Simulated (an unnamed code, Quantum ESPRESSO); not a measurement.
# CdTe (F-43m): faulty phonon inputs, part 2 of 2

Aim: a sound run on CdTe (F-43m), then inputs with one fault each.

Quantum ESPRESSO 7.5; DFT LDA, scalar-relativistic, plane waves, GBRV ultrasoft pseudopotentials.

So far. Step 2 (Ground state): The cell stands at 0.0060 GPa, close enough for phonons.

The database entry behind the starting cell differs from later determinations by our own check (an axis about 1.1 % short against later determinations), so it need not match the best structure at ambient conditions.

## 3. Linear response on the mesh (continued)

Frequencies (cm⁻¹) at each irreducible wavevector; negative means imaginary. Frequencies by wavevector:

| q (fractions) | star | mode 1 | mode 2 | mode 3 | mode 4 | mode 5 | mode 6 |
| --- | --- | --- | --- | --- | --- | --- | --- |
| 0 0 0 | 1 | -5.96 | -5.96 | -5.96 | 151.3 | 151.3 | 151.3 |
| 0 0 -0.5 | 4 | 27.38 | 27.38 | 110.4 | 151.6 | 154.3 | 154.3 |
| 0 -0.5 -0.5 | 3 | 33.4 | 33.4 | 134.1 | 134.3 | 157.6 | 157.6 |

Born charge (rows field, columns displacement), before the sum rule (e), principal values of the symmetric part by kind of site:

| atom | atoms with these values | low | middle | high | mean |
| --- | --- | --- | --- | --- | --- |
| Cd1 | 1 | 2.21 | 2.21 | 2.21 | 2.21 |
| Te2 | 1 | -2.27 | -2.27 | -2.27 | -2.27 |

In full for Cd1:

```
2.21 0.00 0.00
0.00 2.21 0.00
0.00 0.00 2.21
```

High-frequency dielectric tensor:

```
11.93  0.00  0.00
 0.00 11.93  0.00
 0.00  0.00 11.93
```

The acoustic modes at Γ come out as far as 6.0 cm⁻¹ from zero, where they should vanish, a small numerical error; the Born charges miss their sum rule by 0.064 e, too much: mesh or cutoff is short for the field response.

## 4. Zone-centre response: a misspelt key

A fault is put into the input on purpose.

It starts from a fresh copy of the ground state of step 2.

Input file ph.in:

```
phonons
 &inputph
    prefix='x',
    outdir='./tmp',
    fildyn='b.dyn',
    tr2_ph=1.0d-18,
    epsil=.true.,
    tr2ph=1.0d-14,
 /
0.000000000000 0.000000000000 0.000000000000
```

Command:

```console
$ OMP_NUM_THREADS=1 mpirun -n 4 ph.x -nk 4 -in ph.in > ph.out
```

What it wrote:

```text
[banner, memory and clock lines left out]
Program PHONON v.7.5

 %%%%%%%%%%%%%%%%%%%%%%%%%%%%%%%%%%%%%%%%%%%%%%%%%%%%%%%%%%%%%%%%%%%%%%%%%%%%%%
     Error in routine  read_namelists (1):
      bad line in namelist &inputph: "    tr2ph=1.0d-14," (error could be in the previous line)
 %%%%%%%%%%%%%%%%%%%%%%%%%%%%%%%%%%%%%%%%%%%%%%%%%%%%%%%%%%%%%%%%%%%%%%%%%%%%%%

     stopping ...
```

The program refused the input: “Error in routine read_namelists (1): bad line in namelist &inputph: " tr2ph=1.0d-14," (error could be in the previous line)”.

The fault: a misspelt key.

The parser knows a fixed set of names; the spelling has to be mended.

## 5. Self-consistent run for the response: an atom off its rest

Input file scf.in:

```
 &control
    calculation='scf',
    prefix='x',
    outdir='./tmp',
    pseudo_dir='./pseudo',
    tprnfor=.true.,
    tstress=.true.,
 /
 &system
    ibrav=2,
    celldm(1)=12.12578385,
    nat=2,
    ntyp=2,
    ecutwfc=40.0,
    ecutrho=240.0,
    occupations='fixed',
    nbnd=11,
 /
 &electrons
    conv_thr=1.0d-10,
    mixing_beta=0.7,
    electron_maxstep=60,
 /
ATOMIC_SPECIES
 Cd    112.4140  Cd.upf
 Te    127.6000  Te.upf
ATOMIC_POSITIONS crystal
 Cd    -0.031168725   0.031168725  -0.015584363
 Te     0.250000000   0.250000000   0.250000000
K_POINTS automatic
 8 8 8 0 0 0
```

Command:

```console
$ OMP_NUM_THREADS=1 mpirun -n 4 pw.x -nk 4 -in scf.in > scf.out
```

What it wrote:

```text
[banners, grids, parts of the stress and lines that vanish by symmetry left out]
[banner, memory and clock lines left out]
Program PWSCF v.7.5

[...]
kinetic-energy cutoff     =      40.0000  Ry
     charge density cutoff     =     240.0000  Ry
     scf convergence threshold =      1.0E-10
[...]
Exchange-correlation= SLA  PZ   NOGX NOGC
                           (   1   1   0   0   0   0   0)
[...]
number of k points=   260
[...]
End of self-consistent calculation
[...]
highest occupied, lowest unoccupied level (ev):     5.2974    5.8165
!    total energy              =    -141.10792719 Ry
[...]
convergence has been achieved in  11 iterations
[...]
atom    1 type  1   force =    -0.02932454   -0.01045623    0.00504138
     atom    2 type  2   force =     0.02932454    0.01045623   -0.00504138
     Total force =     0.044602     Total SCF correction =     0.000004
[...]
total   stress  (Ry/bohr**3)                   (kbar)     P=        4.50
[...]
XML data file, charge density, pseudopotentials, collected wavefunctions
```

The run ended normally, but on settings that are not sound.

The fault: an atom off its rest; the pressure is 0.45 GPa against 0.006000 GPa in the sound run.

Away from a minimum forces act and symmetry drops; the atoms have to be relaxed first.

## 6. Zone-centre response: an atom off its rest

The response is run on the faulty ground state of the step before.

It starts from a fresh copy of the ground state of step 5.

ph.in: that of step 4 with these lines changed.

```diff
@@ -7,3 +7,3 @@
     epsil=.true.,
-    tr2ph=1.0d-14,
+    niter_ph=50,
  /
```

Command:

```console
$ OMP_NUM_THREADS=1 mpirun -n 4 ph.x -nk 4 -in ph.in > ph.out
```

What it wrote:

```text
[banners, grids, parts of the stress and lines that vanish by symmetry left out]
[banner, memory and clock lines left out]
Program PHONON v.7.5

[...]
Exchange-correlation= PZ
                           (   1   1   0   0   0   0   0)
[...]
kinetic-energy cut-off    =      40.0000  Ry
     charge density cut-off    =     240.0000  Ry
     convergence threshold     =      1.0E-18
[...]
Exchange-correlation= PZ
                           (   1   1   0   0   0   0   0)
[...]
q = (   0.0000000   0.0000000   0.0000000 )
      2 Sym.Ops. (with q -> -q+G )
     G cutoff =  893.8634  (  27941 G-vectors)     FFT grid: ( 45, 45, 45)
     G cutoff =  595.9089  (  15185 G-vectors)  smooth grid: ( 36, 36, 36)
     number of k points=   260
[...]
Mode symmetry, C_1 (1)     point group:
[...]
Dielectric constant
[...]
[... iterations left out ...]
      iter #   8   av.it.:  16.6
      thresh= 6.440E-09 alpha_mix =  0.700 |ddv_scf|^2 =  3.317E-17
```

The run was cut off at its time limit.

The fault: an atom off its rest.

Away from a minimum forces act and symmetry drops; the atoms have to be relaxed first.

## 7. Summary of results

- A misspelt key (ph.x): refused: Error in routine read_namelists (1): bad line in namelist &inputph: " tr2ph=1.0d-14," (error could be in the previous line)
- An atom off its rest (pw.x): ran to the end; the pressure is 0.45 GPa against 0.006000 GPa in the sound run
- An atom off its rest (ph.x): cut off at the time limit

**Reading.** An error message ends the chain for a misspelt key. With an atom off its rest the run met its time limit without a result.

[Host names and launcher messages were left out of these logs when they were recorded.]

[Logs are printed without paths, hosts, clocks, repeated set-up lines and the standing remarks that a program may print on its own settings, such as how far it seeks lower states.]

[Hosts, paths, dates, database ids (printed as entryN), source tags and the programs' standing remarks are cut or masked in the printed files.]
